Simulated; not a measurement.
## K_i (8-fold void) (+1) in a 54-atom cell of KBr (Fm-3m)

One charge state (+1) of a self-interstitial in KBr (Fm-3m), run in a cell of 54 host atoms with 1 K put in.

Main program and level: unnamed code; plane-wave PAW DFT, PBEsol; relaxation and single points of a defect supercell at fixed charge in a uniform background.

### 1. Starting point

The cell holds 55 atoms: 28 K and 27 Br. Its edges and angles: a = 13.895 Å, b = 13.895 Å, c = 13.895 Å, α = 60.0°, β = 60.0°, γ = 60.0°. It derives from KBr (space group Fm-3m). Nearest the centre at fractional (0.083, 0.750, 0.750): K55 at 0.00 Å, Br54 at 2.84 Å, K17 at 2.84 Å, K13 at 2.84 Å, Br12 at 2.84 Å, K5 at 2.84 Å, Br16 at 2.84 Å, K35 at 2.84 Å. The cell carries charge +1.

Screening for the image-charge correction: ε∞ = 2.62, ε0 = 5.31, from a response run on this crystal (DFPT, PBEsol) at that run's own cell.

The cell's shortest repeat is 13.9 Å.

### 2. Geometry, PBEsol

Each atom starts 0.05 Å or so off its site in a random direction: a symmetric start keeps its symmetry, and would miss off-centre moves and Jahn–Teller distortions. Forces are taken at one point at (¼, ¼, ¼). The cell holds 1 electron fewer than the neutral one, with a uniform background that keeps it neutral on the whole.

qp1.relax/input.yaml

```yaml
crystal:
  lattice:
    - [0.0, 9.82489774, 9.82489774]
    - [9.82489774, 0.0, 9.82489774]
    - [9.82489774, 9.82489774, 0.0]
  atoms:
    - { symbol: K, position: [0.0, 0.0, 0.0] }
    - { symbol: Br, position: [0.16666667, 0.16666667, 0.16666667] }
    - { symbol: K, position: [0.0, 0.0, 0.33333333] }
    - { symbol: Br, position: [0.16666667, 0.16666667, 0.5] }
    - { symbol: K, position: [0.0, 0.0, 0.66666667] }
    - { symbol: Br, position: [0.16666667, 0.16666667, 0.83333333] }
    - { symbol: K, position: [0.0, 0.33333333, 0.0] }
    - { symbol: Br, position: [0.16666667, 0.5, 0.16666667] }
    - { symbol: K, position: [0.0, 0.33333333, 0.33333333] }
    - { symbol: Br, position: [0.16666667, 0.5, 0.5] }
    - { symbol: K, position: [0.0, 0.33333333, 0.66666667] }
    - { symbol: Br, position: [0.16666667, 0.5, 0.83333333] }
    - { symbol: K, position: [0.0, 0.66666667, 0.0] }
    - { symbol: Br, position: [0.16666667, 0.83333333, 0.16666667] }
    - { symbol: K, position: [0.0, 0.66666667, 0.33333333] }
    - { symbol: Br, position: [0.16666667, 0.83333333, 0.5] }
    - { symbol: K, position: [0.0, 0.66666667, 0.66666667] }
    - { symbol: Br, position: [0.16666667, 0.83333333, 0.83333333] }
    - { symbol: K, position: [0.33333333, 0.0, 0.0] }
    - { symbol: Br, position: [0.5, 0.16666667, 0.16666667] }
    - { symbol: K, position: [0.33333333, 0.0, 0.33333333] }
    - { symbol: Br, position: [0.5, 0.16666667, 0.5] }
    - { symbol: K, position: [0.33333333, 0.0, 0.66666667] }
    - { symbol: Br, position: [0.5, 0.16666667, 0.83333333] }
    - { symbol: K, position: [0.33333333, 0.33333333, 0.0] }
    - { symbol: Br, position: [0.5, 0.5, 0.16666667] }
    - { symbol: K, position: [0.33333333, 0.33333333, 0.33333333] }
    - { symbol: Br, position: [0.5, 0.5, 0.5] }
    - { symbol: K, position: [0.33333333, 0.33333333, 0.66666667] }
    - { symbol: Br, position: [0.5, 0.5, 0.83333333] }
    - { symbol: K, position: [0.33333333, 0.66666667, 0.0] }
    - { symbol: Br, position: [0.5, 0.83333333, 0.16666667] }
    - { symbol: K, position: [0.33333333, 0.66666667, 0.33333333] }
    - { symbol: Br, position: [0.5, 0.83333333, 0.5] }
    - { symbol: K, position: [0.33333333, 0.66666667, 0.66666667] }
    - { symbol: Br, position: [0.5, 0.83333333, 0.83333333] }
    - { symbol: K, position: [0.66666667, 0.0, 0.0] }
    - { symbol: Br, position: [0.83333333, 0.16666667, 0.16666667] }
    - { symbol: K, position: [0.66666667, 0.0, 0.33333333] }
    - { symbol: Br, position: [0.83333333, 0.16666667, 0.5] }
    - { symbol: K, position: [0.66666667, 0.0, 0.66666667] }
    - { symbol: Br, position: [0.83333333, 0.16666667, 0.83333333] }
    - { symbol: K, position: [0.66666667, 0.33333333, 0.0] }
    - { symbol: Br, position: [0.83333333, 0.5, 0.16666667] }
    - { symbol: K, position: [0.66666667, 0.33333333, 0.33333333] }
    - { symbol: Br, position: [0.83333333, 0.5, 0.5] }
    - { symbol: K, position: [0.66666667, 0.33333333, 0.66666667] }
    - { symbol: Br, position: [0.83333333, 0.5, 0.83333333] }
    - { symbol: K, position: [0.66666667, 0.66666667, 0.0] }
    - { symbol: Br, position: [0.83333333, 0.83333333, 0.16666667] }
    - { symbol: K, position: [0.66666667, 0.66666667, 0.33333333] }
    - { symbol: Br, position: [0.83333333, 0.83333333, 0.5] }
    - { symbol: K, position: [0.66666667, 0.66666667, 0.66666667] }
    - { symbol: Br, position: [0.83333333, 0.83333333, 0.83333333] }
    - { symbol: K, position: [0.083333, 0.75, 0.75] }
  host:
    repeats: [3, 3, 3]
    atoms:
      - { symbol: K, position: [0.0, 0.0, 0.0] }
      - { symbol: Br, position: [0.5, 0.5, 0.5] }
total_charge: 1
basis:
  ecutwfc: 420
  xc_grid: 2
hamiltonian:
  xc: pbesol
  pseudopotentials: { kind: paw, paw: { folder: soft_1 }, xc_functional: pbe }
kpoints:
  mp_grid: { grid: [1, 1, 1], shift: [0.25, 0.25, 0.25] }
scf:
  occupations: { method: fixed }
  max_iter: 80
output:
  forces: true
  charged_corrections:
    epsilon: 2.62
    static_epsilon: 5.31
    defect_position: [0.083333, 0.75, 0.75]
relax:
  f_tol: 0.02
  max_steps: 80
  random_displacement: { amplitude: 0.05, seed: 923 }
checkpoint:
  write: "../qp1.relax.run"
  compress: false
  write_wavefunctions: true
  write_every: 100000
```

The run is started by

```sh
> dft run input.yaml --threads 8 --pin off --max-ram 15073MiB --backend cpu --events-out ev --progress --plain --runs-dir out
```

Numbers of over 12 decimals in the logs are rounded to 6 here.

The program printed:

```text
[... repeated set-up lines and file paths are left out, and long positions are rounded to six places ...]
Engine: dft, x86_64-unknown-linux-gnu
Pseudopotentials: kind: paw
Pseudopotential: K, paw, valence charge 9, recommended cutoff 420 eV (normal), soft_1/K.paw
Pseudopotential: Br, paw, valence charge 7, recommended cutoff 420 eV (normal), soft_1/Br.paw
Functional definition: PBEsol
  exchange = pbesol_x
  correlation = pbesol_c
Crystal: 55 atoms, lattice volume = 1896.768 Å³
Basis set: ecut = 420 eV, 37117 PW (Γ), exchange–correlation on 192×192×192 points (8 copies of the dense FFT grid, shifted against one another)
Bands: 275, of which v1, the nominal top of the filled ones, is band 220 counted from 1 (219 counted from 0)
Symmetry: 1 space group operations
k-points: 1
Non-local potential: K, projectors of the file, l = 0: 3, l = 1: 2, l = 2: 2
Non-local potential: Br, projectors of the file, l = 0: 2, l = 1: 2, l = 2: 2
PAW form: soft (Blöchl's): semilocal exchange-correlation on the pseudo side does not see the compensation charge
PAW frozen core: K, regenerated for the run's functional, and the local potential with it (the file was generated under x = pbe(κ = 0.804, μ = 0.219515), c = pbe(β = 0.066725))
PAW frozen core: Br, regenerated for the run's functional, and the local potential with it (the file was generated under x = pbe(κ = 0.804, μ = 0.219515), c = pbe(β = 0.066725))
PAW one-centre angular grid: K, 110 points (default); XC on 64 Gauss nodes
PAW one-centre angular grid: Br, 110 points (default); XC on 64 Gauss nodes
Initial density: superposition of atomic densities (chi_scale 0.1, normalization cell, long waves kept (reshape's long-wave potential 0.19 eV rms))
Initial wavefunctions: pseudopotential atomic-orbital guess
Functional: x = pbesol(κ = 0.804, μ = 0.123457), c = pbesol(β = 0.046)
SCF iter   1: F=—  HF=-116452.048030 eV  |F-HF|=—  |Δ(HF+E_count)|=         —  Δρ=3.83e-2  dr2=5.26e1  ethr=3.10e-3  ⟨swp⟩=8.0  Hψ=1182  notcnv=0  defer=52
preconditioner: auto → Resta (q_TF=auto, 2.139 Å⁻¹)  ε∞=2.4  [insulator: Δε(μ)=2.857 eV  Ē_g=13.954 eV  n_scr=330 (ndim 8)  ℏωp=16.6 eV  f_vac=0.000  ε∞_Penn≈2.4]
SCF iter   2: F=—  HF=-116432.690476 eV  |F-HF|=—  |Δ(HF+E_count)|=    1.94e1  Δρ=1.14e-2  dr2=5.39e0  ethr=3.10e-3  ⟨swp⟩=5.0  Hψ=823  notcnv=0  defer=53
SCF iter   3: F=—  HF=-116430.683565 eV  |F-HF|=—  |Δ(HF+E_count)|=    2.01e0  Δρ=4.90e-3  dr2=6.36e-1  ethr=1.23e-3  ⟨swp⟩=4.0  Hψ=463  notcnv=0  defer=53
SCF iter   4: F=—  HF=-116430.716595 eV  |F-HF|=—  |Δ(HF+E_count)|=   3.30e-2  Δρ=1.13e-3  dr2=5.20e-2  ethr=1.44e-4  ⟨swp⟩=5.0  Hψ=385  notcnv=0  defer=53
SCF iter   5: F=—  HF=-116430.736820 eV  |F-HF|=—  |Δ(HF+E_count)|=   2.02e-2  Δρ=3.52e-4  dr2=3.50e-3  ethr=1.18e-5  ⟨swp⟩=5.0  Hψ=452  notcnv=0  defer=53
SCF iter   6: F=—  HF=-116430.741778 eV  |F-HF|=—  |Δ(HF+E_count)|=   4.96e-3  Δρ=1.05e-4  dr2=2.19e-4  ethr=7.96e-7  ⟨swp⟩=3.0  Hψ=467  notcnv=0  defer=53
SCF iter   7: F=—  HF=-116430.742090 eV  |F-HF|=—  |Δ(HF+E_count)|=   3.13e-4  Δρ=2.50e-5  dr2=1.47e-5  ethr=4.98e-8  ⟨swp⟩=2.0  Hψ=418  notcnv=0  defer=53
SCF iter   8: F=-116430.742108 eV  HF=-116430.742108 eV  |F-HF|=5.64e-7  |Δ(HF+E_count)|=   1.74e-5  Δρ=6.74e-6  dr2=1.09e-6  ethr=2.27e-9  ⟨swp⟩=4.0  Hψ=834  notcnv=0
SCF 1 converged in 8 iterations: F = -116430.742108 eV  dr2 = 1.09e-6
  greatest PAW one-centre occupation: 0.987 electrons in one spin orbital (limit 2), on the K atom at site 54 (counted from 0), in its partial waves of l = 0
relax step   1: F+E_penalty+E_count = -116430.74210844 eV  Δ(F+E_penalty+E_count) = +0.000e0 eV  max|allowed force component| = 8.152e-1 eV/Å  Δτ_max = 0.0000 Å  (8 SCF iters, dr2 threshold 1.00e-5 eV, accepted)
[... the SCF cycles and remarks between the steps are left out from here to the last step ...]
relax step   2: F+E_penalty+E_count = -116431.52108379 eV  Δ(F+E_penalty+E_count) = -7.790e-1 eV  max|allowed force component| = 3.601e-1 eV/Å  Δτ_max = 0.1977 Å  (5 SCF iters, dr2 threshold 4.15e-5 eV, accepted)
relax step   3: F+E_penalty+E_count = -116431.81373041 eV  Δ(F+E_penalty+E_count) = -2.926e-1 eV  max|allowed force component| = 8.522e-2 eV/Å  Δτ_max = 0.2000 Å  (5 SCF iters, dr2 threshold 8.10e-6 eV, accepted)
relax step   4: F+E_penalty+E_count = -116431.83302853 eV  Δ(F+E_penalty+E_count) = -1.930e-2 eV  max|allowed force component| = 9.749e-3 eV/Å  Δτ_max = 0.0835 Å  (6 SCF iters, dr2 threshold 4.54e-7 eV, accepted)
iter 1 solved again at ethr=7.05e-12 eV; its pass at ethr=3.10e-3 eV (dr2=3.10e-8 eV) is discarded
SCF iter   1: F=—  HF=-116431.833063 eV  |F-HF|=—  |Δ(HF+E_count)|=         —  Δρ=1.21e-6  dr2=3.09e-8  ethr=7.05e-12  ⟨swp⟩=1.0  Hψ=699  notcnv=0  defer=52
SCF iter   2: F=-116431.833029 eV  HF=-116431.833029 eV  |F-HF|=1.63e-8  |Δ(HF+E_count)|=   3.47e-5  Δρ=6.23e-7  dr2=9.24e-9  ethr=7.03e-12  ⟨swp⟩=3.0  Hψ=719  notcnv=0
SCF 5 converged in 2 iterations: F = -116431.833029 eV  dr2 = 9.24e-9
relax step   5: F+E_penalty+E_count = -116431.83302854 eV  Δ(F+E_penalty+E_count) = -7.523e-9 eV  max|allowed force component| = 9.753e-3 eV/Å  Δτ_max = 0.0000 Å  (2 SCF iters, accepted)
NSCF: frozen V_eff on 1 k-points
the band table was solved once a step of the walk had ended and its energy, with any forces and stress, was formed, with the checks that follow a solve (1334 applications of the Hamiltonian). They found nothing against the state; [...]
SCF converged after 2 iterations
Free energy (F): -116431.833029 eV
Harris-Foulkes:  -116431.833029 eV  (|F-HF|=1.63e-8)
Internal energy: -116431.833029 eV  (E = F + TS)
E sigma→0 (E₀):  -116431.833029 eV
Fermi energy:    1.292208 eV
--- Per-component energies (eV) ---
  E_band       = -3596.945888
  E_kinetic    = 10705.590092
  E_local      = -22384.480536  (includes V_loc(G=0)·N_el)
  E_nonlocal   = 1779.631857
  E_hartree    = 7421.687854
  E_xc         = -9022.755880
  E_vxc        = -7560.608983  (∫ρ·V_xc dr)
  E_paw        = -82597.652760  (= ΣΔE_a)
  E_vpaw       = -980.455230  (= ΣTr[D̂ρ^β])
  E_aug_tail   = -0.000154  (compensation charges beyond the density's cutoff)
  E_ewald      = -22339.365604
  E_core_change = 5.512102  (= ΣΔE_core)
  E_smearing   = -0.000000  (= −TS)
  E_closure    = 0.000000  (closes the sum)
  E_deformation_potential = 9.814067  (in the stress; not in F)
  Σ components = -116431.833029   (vs F -116431.833029, Δ=0.00e0)
--- Forces (eV/Å), atoms counted from 1 ---
  atom   1  K     -0.00188235     0.00061220     0.00090758
  atom   2  Br     0.00027621    -0.00050888    -0.00011473
  [... 2 atoms left out ...]
  atom   5  K     -0.00781993     0.00887220    -0.00743693
  [... 6 atoms left out ...]
  atom  12  Br     0.00306826    -0.00274099     0.00387718
  atom  13  K     -0.00742246    -0.00738718     0.00825917
  [... 2 atoms left out ...]
  atom  16  Br     0.00239952     0.00377788    -0.00267376
  atom  17  K      0.00781324     0.00762555     0.00806588
  atom  18  Br    -0.00132822    -0.00062824    -0.00256024
  [... 16 atoms left out ...]
  atom  35  K      0.00723656    -0.00814021    -0.00975331
  [... 5 atoms left out ...]
  atom  41  K      0.00070623     0.00093686    -0.00087441
  [... 12 atoms left out ...]
  atom  54  Br    -0.00354845     0.00281018     0.00362408
  atom  55  K      0.00063869    -0.00082146    -0.00118079
  max |Σ_I F_I| component: 6.09e-6 eV/Å
--- Charged-cell corrections in eV (Makov–Payne, q = +1.000 e, ε = 5.310) ---
  F (periodic)     = -116431.833029  (uncorrected; the corrections below are reported, never added to it)
  E_corr1          = +0.316370  (monopole, q²α_M/2εL)
  F Makov-Payne    = -116431.516658  (F + E_corr1; no measured alignment; for a localised charge, not one spread in a band: unchecked)
  no potential alignment in this run, which stands beside a crystal: run the host's input off dft write-host-input, and read the two finished runs by dft place-levels (neither reads a slab, a wire or a sheet, whose cell leaves a vacuum)
--- Band table (eV) ---
  k-point 0: bands = ["-27.1287", "-26.7367", "-26.7338", "-26.7322", [... 267 left out ...] "9.0894", "9.1425", "9.1433", "9.2297"]
--- Relaxed structure (5 steps of the walk, 5 accepted, 0 SCFs on fresh bases) ---
  F+E_penalty+E_count = -116431.83302854 eV   max|allowed force component| = 9.753e-3 eV/Å
  atoms:
    - { symbol: K, position: [-0.001052, 0.002217, 0.003116] }
    - { symbol: Br, position: [0.166995, 0.166173, 0.167188] }
    [... 2 atoms left out ...]
    - { symbol: K, position: [-0.012443, 0.038334, 0.653661] }
    [... 6 atoms left out ...]
    - { symbol: Br, position: [0.170665, 0.488900, 0.836772] }
    - { symbol: K, position: [-0.012398, 0.652829, 0.039084] }
    [... 2 atoms left out ...]
    - { symbol: Br, position: [0.170638, 0.836034, 0.489796] }
    - { symbol: K, position: [-0.012371, 0.652411, 0.653611] }
    - { symbol: Br, position: [0.170634, 0.835933, 0.836315] }
    [... 16 atoms left out ...]
    - { symbol: K, position: [0.373305, 0.653169, 0.653531] }
    [... 5 atoms left out ...]
    - { symbol: K, position: [0.662997, 0.002104, 0.665042] }
    [... 12 atoms left out ...]
    - { symbol: Br, position: [0.824029, 0.835698, 0.836883] }
    - { symbol: K, position: [0.084081, 0.748893, 0.749765] }
```

It took 64 s on 8 threads of Intel Xeon Platinum 8259CL at 2.50GHz (Skylake/Cascade Lake), shared host; peak memory 3.1 GiB; 7.5 min of CPU time.

Step by step:

```
step  energy less that of the first step (eV)  largest force component (eV/Å)
   1                                   0.0000                          0.8152
   2                                  -0.7790                          0.3601
   3                                  -1.0716                          0.0852
   4                                  -1.0909                          0.0097
   5                                  -1.0909                          0.0098
```

The atoms that moved most (Å, from the sites as typed, ahead of the random displacement, the mean shift of all atoms taken out):

```
atom      dx      dy      dz  length
 K17  -0.260  -0.257  -0.260   0.448
 K35  -0.253   0.256   0.262   0.445
  K5   0.257  -0.257   0.256   0.445
 K13   0.257   0.255  -0.256   0.443
Br16  -0.065  -0.069   0.067   0.116
Br12  -0.067   0.066  -0.068   0.116
Br54   0.067  -0.064  -0.066   0.114
Br18   0.063   0.061   0.066   0.110
```

The largest force component ends at 0.0098 eV/Å, within the tolerance of 0.02 eV/Å. The energy fell by 1.09 eV, counted from the randomly displaced start.

Neighbours of K55 at the end:

```
atom  distance (Å)
Br16         2.949
Br12         2.950
Br54         2.950
Br18         2.951
 K17         3.280
 K35         3.281
 K13         3.282
  K5         3.284
```

(Part 1 of 2 ends here.)

[Logs are printed without paths, hosts, clocks, repeated set-up lines and the standing remarks that a program may print on its own settings, such as how far it seeks lower states.]

[Hosts, paths, dates, database ids (printed as entryN), source tags and the programs' standing remarks are cut or masked in the printed files.]

[A defect's name tells the site on which it was built; relaxed atoms can leave that site.]

[For some hosts the program warned that the k-mesh of the response run may be too coarse for force constants and the static dielectric constant; such warnings are not shown here.]
